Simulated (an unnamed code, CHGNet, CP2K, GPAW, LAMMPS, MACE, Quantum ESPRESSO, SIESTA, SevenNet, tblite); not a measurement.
## Amorphous 35Lu2O3-65HfO2 (mol %) (63 atoms) in tblite

Aim: run amorphous 35Lu2O3-65HfO2 (mol %) (63 atoms) in tblite and see how near its forces come to a plane-wave reference.

Calculated with tblite 0.8.0; the method is named at each step.

## 1. Set-up

The cell holds 63 atoms: 12 Lu, 11 Hf and 40 O. Cell: a = 9.589 Å, b = 9.589 Å, c = 9.589 Å, α = 90.0°, β = 90.0°, γ = 90.0°. 63 atoms (12 Er, 11 Zr, 40 O) placed at random at 6.84 g/cm³, melted at 5000 K for 10 ps at fixed volume with the Morse and Coulomb pair potential with partial charges (Pedone, Malavasi, Menziani, Cormack and Segre, J. Phys. Chem. B 110, 11780 (2006)). Quenched from 5000 K to 300 K at 10 K/ps and fixed volume, held 10 ps at zero pressure, then minimised at fixed cell. Then Er was replaced by Lu, Zr was replaced by Hf and the cell scaled by 1.003 (the potential has no terms for the new elements, so the cell is a start for a DFT relaxation).

The yardstick, on the same geometry:

```
method                                           : Kohn-Sham DFT, PBE, SSSP efficiency 1.3.0 pseudopotentials, plane waves (Quantum ESPRESSO 7.5); sssp-pbe-1.3.0-efficiency, cutoffs 60/480 Ry, Γ point
r.m.s. force component                           : 0.3522 eV/Å
longest force                                    : 1.396 eV/Å
pressure                                         : -7.721 GPa
gap (highest filled to lowest empty level) : 3.332 eV
time                                             : 4.1 min on 4 MPI ranks of Arm Neoverse V1, shared host
CPU time                                         : 16 min
```

## 2. GFN1-xTB

Method: GFN1-xTB tight binding, diagonalisation.

File run.py:

```python
import numpy as np
from ase.io import read
from tblite.ase import TBLite

atoms = read("structure.xyz")
atoms.calc = TBLite(method="GFN1-xTB", electronic_temperature=580, accuracy=1.0, max_iterations=250, mixer_damping=0.4, verbosity=1)
energy = atoms.get_potential_energy()
forces = atoms.get_forces()
print(f"energy {energy:.6f} eV")
print("forces (eV/A)")
for i, (a, f) in enumerate(zip(atoms, forces)):
    print(f"{i:4d} {a.symbol:2s} {f[0]:10.5f} {f[1]:10.5f} {f[2]:10.5f}")
stress = -atoms.get_stress(voigt=False) * 160.21766
print("stress (GPa, compression positive)")
for row in stress:
    print(" ".join(f"{x:10.4f}" for x in row))
print("charges (e)")
print(np.array2string(atoms.get_charges(), precision=4, suppress_small=True, max_line_width=110, threshold=100000))
```

File structure.xyz:

```xyz
63
Lattice="9.58924 0.00000 0.00000 0.00000 9.58924 0.00000 0.00000 0.00000 9.58924" Properties=species:S:1:pos:R:3 pbc="T T T"
Lu 3.10548 3.22007 2.46693
Lu 9.11112 6.25871 8.32346
Lu 1.88390 3.13252 8.76083
Lu 2.89787 7.79145 7.28495
Lu 0.77232 4.35217 5.16745
Lu 9.03124 1.26252 4.15387
Lu 6.22802 3.14709 4.41393
Lu 3.93725 0.48617 0.10069
Lu 7.43751 6.75006 5.39615
Lu 6.03844 7.30355 8.85135
Lu 9.00238 4.50905 2.20620
Lu 2.93594 5.85049 0.52942
Hf 8.93612 9.42239 6.93734
Hf 5.54306 1.26540 7.10275
Hf 5.33354 9.58023 3.26533
Hf 2.30871 7.30345 3.91711
Hf 5.34562 6.08725 2.92942
Hf 7.39848 1.11379 0.94809
Hf 2.66504 1.55221 5.54335
Hf 0.77280 8.96738 0.44926
Hf 8.80494 7.74485 2.87380
Hf 5.94322 3.99967 0.28624
Hf 4.05634 4.70784 6.20548
O 0.75736 8.25653 7.93625
O 5.16841 6.10595 0.87502
O 5.92653 1.86664 9.16319
O 1.33914 4.02988 1.31958
O 9.10527 8.57460 4.89636
O 3.86485 3.72283 0.15563
O 5.54296 4.01789 2.39664
O 4.24976 7.84429 3.34425
O 1.31699 8.27772 2.41649
O 1.76394 1.16404 0.19869
O 3.46862 1.40521 7.51470
O 4.99714 8.97639 7.88168
O 3.89688 3.32334 4.59411
O 8.61162 0.38223 8.98512
O 6.82226 8.19113 3.75572
O 7.80392 3.14565 0.95029
O 2.31072 3.53133 6.56383
O 4.38200 6.10020 7.72135
O 5.55322 3.31049 6.68217
O 4.02940 1.20402 2.21042
O 8.92912 5.48715 6.29793
O 7.39944 1.02499 6.18774
O 2.48572 8.95376 5.30793
O 7.48488 6.01907 2.81530
O 0.46939 6.13146 3.64171
O 1.50302 5.40008 8.54823
O 5.99577 9.13087 1.13978
O 8.88549 0.13137 2.04759
O 4.79184 0.88796 5.12085
O 8.48389 3.45577 4.14150
O 5.58458 5.56790 4.94220
O 3.20300 5.61786 2.80006
O 6.83550 1.41950 3.04104
[... 3 atom lines left out ...]
O 9.09117 7.26673 0.79418
O 1.49103 2.33853 3.93437
O 7.18493 5.33373 8.89910
O 7.62114 7.81705 7.32791
```

The run is started by

```bash
$ OMP_NUM_THREADS=1 python run.py > output.txt
```

The log of the run:

```text
------------------------------------------------------------
  cycle        total energy    energy error   density error
------------------------------------------------------------
      1     -172.7509373692  -1.7262496E+02   1.3674762E+00
      2     -130.8321519193   4.1918785E+01   3.6874045E+00
      3     -188.6238133026  -5.7791661E+01   9.9890374E-01
      4     -206.1509494865  -1.7527136E+01   5.7148327E-01
      5     -205.0447254417   1.1062240E+00   5.9542843E-01
      6     -208.3685836049  -3.3238582E+00   4.5810346E-01
      7     -211.1829554959  -2.8143719E+00   3.0470315E-01
      8     -212.0870471427  -9.0409165E-01   2.4601793E-01
      9     -212.4083492568  -3.2130211E-01   2.0077273E-01
     10     -208.2861589209   4.1221903E+00   4.3783468E-01
     11     -211.2767906057  -2.9906317E+00   2.9374543E-01
     12     -213.3225064866  -2.0457159E+00   1.0079171E-01
     13     -213.5197536526  -1.9724717E-01   4.6740707E-02
     14     -213.5068830301   1.2870623E-02   4.1924092E-02
     15     -213.4765495855   3.0333445E-02   5.6195507E-02
     16     -213.5032574742  -2.6707889E-02   4.7995439E-02
     17     -213.5321131490  -2.8855675E-02   3.4106828E-02
     18     -213.5569408193  -2.4827670E-02   1.5934087E-02
     19     -213.5586974943  -1.7566750E-03   1.4131747E-02
     20     -213.5588087150  -1.1122069E-04   1.4031825E-02
     21     -213.5611442682  -2.3355532E-03   1.0955420E-02
     22     -213.5624987857  -1.3545174E-03   8.6588417E-03
     23     -213.5632243352  -7.2554953E-04   7.1830282E-03
     24     -213.5633373023  -1.1296709E-04   6.8889644E-03
     25     -213.5638426930  -5.0539071E-04   5.3019298E-03
     26     -213.5644398159  -5.9712288E-04   1.9397779E-03
     27     -213.5645128791  -7.3063223E-05   6.2139503E-04
     28     -213.5645146396  -1.7605264E-06   5.3463731E-04
     29     -213.5645178513  -3.2116701E-06   3.6566560E-04
     30     -213.5645202903  -2.4389716E-06   1.0640987E-04
     31     -213.5645202956  -5.3613576E-09   1.0240596E-04
     32     -213.5645204869  -1.9125991E-07   3.7258523E-05
     33     -213.5645205088  -2.1925729E-08   1.3921060E-05
------------------------------------------------------------
energy -5811.386609 eV
forces (eV/A)
   0 Lu    0.06006   -0.24339    0.44939
   1 Lu   -0.19110    0.22182   -0.09522
   2 Lu    0.30369   -0.42491   -0.53570
   3 Lu   -0.20017    0.00269   -0.55563
   4 Lu    0.50486    0.34527    0.06735
   5 Lu    0.10453   -1.15583    0.29906
   6 Lu   -0.21955   -0.09830    0.45553
   7 Lu   -0.26277    0.34705    0.22788
   8 Lu    0.23937    0.53818   -0.51471
   9 Lu    0.36181   -0.13432    0.69939
  10 Lu   -0.45063    0.52285   -0.56660
  11 Lu    0.33962   -0.11242    0.26803
  12 Hf    0.06069    0.56894    0.00206
  13 Hf    0.60632    0.03567   -0.50892
  14 Hf   -0.57227    0.23289    0.09694
  15 Hf    0.21916    0.82549   -0.49982
  16 Hf   -0.13603    0.48679   -0.28107
  17 Hf    0.31481   -0.10000   -0.18946
  18 Hf    0.29199   -0.48838    0.10672
  19 Hf    0.24639    0.36399    0.02403
  20 Hf   -0.00253   -0.36534   -0.47388
  21 Hf    0.22465    0.01746   -0.06954
  22 Hf    0.46994   -0.23431    0.59064
  23 O    -0.05024   -0.00102   -0.38535
[...]
55 O    -0.10385   -0.08964    0.36903
  56 O    -0.13009    0.04808    0.45661
  57 O     0.17581   -0.06024    0.11643
  58 O    -0.35025    0.01338   -0.14424
  59 O    -0.30530   -0.35858    0.03301
  60 O     0.04185   -0.08751   -0.16351
  61 O    -0.33007   -0.74088    0.39887
  62 O    -0.27879   -0.07678   -0.20228
stress (GPa, compression positive)
    3.2484    -0.7438     0.9007
   -0.7438     2.3256    -0.4910
    0.9007    -0.4910     2.5644
charges (e)
[ 0.8534  0.8395  0.8519  0.8566  0.8448  0.8586  0.8627  0.8528  0.8372  0.8581  0.8395  0.8464  1.1058
  1.0957  1.1011  1.0972  1.1136  1.0877  1.1037  1.0909  1.0929  1.084   1.1109 -0.5507 -0.551  -0.5564
 -0.5514 -0.5696 -0.5662 -0.5469 -0.5469 -0.5523 -0.5549 -0.5601 -0.5636 -0.559  -0.5583 -0.5653 -0.549
 -0.535  -0.5585 -0.5646 -0.5613 -0.5442 -0.5702 -0.5579 -0.5597 -0.5566 -0.5541 -0.5636 -0.5522 -0.5508
 -0.5529 -0.5623 -0.5598 -0.5585 -0.5604 -0.5598 -0.5599 -0.5747 -0.5543 -0.5496 -0.5626]
```

Banners, paths, timers and routine set-up lines are dropped from the logs unmarked, and long logs keep their key lines alone; longer cuts are marked.

Numbers from this run, and their distance from the reference:

```yaml
r_m_s_force_component: 0.3 eV/Å
r_m_s_difference_of_force_components: 374.9 meV/Å
longest_difference_of_force_vectors: 1380 meV/Å
force_difference_over_r_m_s_force: 106.5 %
slope_of_forces_against_the_reference_s: 0.2963
correlation_of_force_components: 0.3478
pressure: 2.713 GPa
pressure_difference: 10.43 GPa
```

Length of the force difference by element (eV/Å):

```csv
element,atoms,mean,most
Hf,11,0.43,0.83
Lu,12,0.84,1.4
O,40,0.55,1.2
```

The surroundings of Hf20, picked at random, nearest first, numbered as they follow in the input and with coordinates relative to it.

```
atom      x      y      z  distance (Å)  bonds  Mulliken charge (e)     Fx     Fy  Fz (eV/Å)
Hf20   0.00   0.00   0.00          0.00      7                 1.09   0.25   0.36       0.02
 O33   0.99   1.79  -0.25          2.06      3                -0.55  -0.47  -0.17       0.22
 O60  -1.27  -1.70   0.34          2.15      3                -0.57  -0.31  -0.36       0.03
 O32   0.54  -0.69   1.97          2.15      3                -0.55   0.58  -0.24       0.33
 O24  -0.02  -0.71  -2.10          2.22      4                -0.55  -0.05   0.00      -0.39
 O58   2.01  -0.88  -0.41          2.23      4                -0.56   0.18  -0.06       0.12
 O37  -1.75   1.00  -1.05          2.28      3                -0.56  -0.20   0.29       0.17
 O51  -1.48   0.75   1.60          2.30      4                -0.55  -0.01   0.30       0.16
Hf21  -1.56  -1.22   2.42          3.13      7                 1.09   0.00  -0.37      -0.47
```

Atoms are counted from 1 here, from 0 in the log.

Forces lie 106 % from the reference's.

## 3. What came out

| Item | Value |
| --- | --- |
| force difference from the reference | tblite GFN1-xTB, 106 % |

**Reading.** Tight binding differs by 106 % (tblite GFN1-xTB); it is another model, with fitted parameters of its own, and the xTB methods hold dispersion. tblite GFN1-xTB, at 106 %: too far off to be of use; its pressure misses by +10.4 GPa. Periodic xTB results under one method name differ between programs and library versions. The reference's pressure holds the uncorrected Pulay stress of its 60 Ry basis, so small pressure differences, and their order, may be the reference's own error. The quench rate of 10 K/ps is many orders above laboratory rates, so the cell is likely richer in defects and strain than a real sample. The network of bonds at the start is that of the classical potential that made the cell, and needn't be the one that DFT or experiment would give. The reference's pressure of -7.7 GPa belongs to a cell and atoms that aren't relaxed at this level. The electronic-structure runs sample only Γ, in a cell whose shortest periodic width is 10 Å. Spin–orbit coupling is left out, which matters for the levels of the heavy elements.

[Also dropped from logs without a mark: logging warnings of Python, and SIESTA's first energy breakdown and zero terms.]

[Logs are printed without paths, hosts, clocks, repeated set-up lines and the standing remarks that a program may print on its own settings, such as how far it seeks lower states.]

[Hosts, paths, dates, database ids (printed as entryN), source tags and the programs' standing remarks are cut or masked in the printed files.]
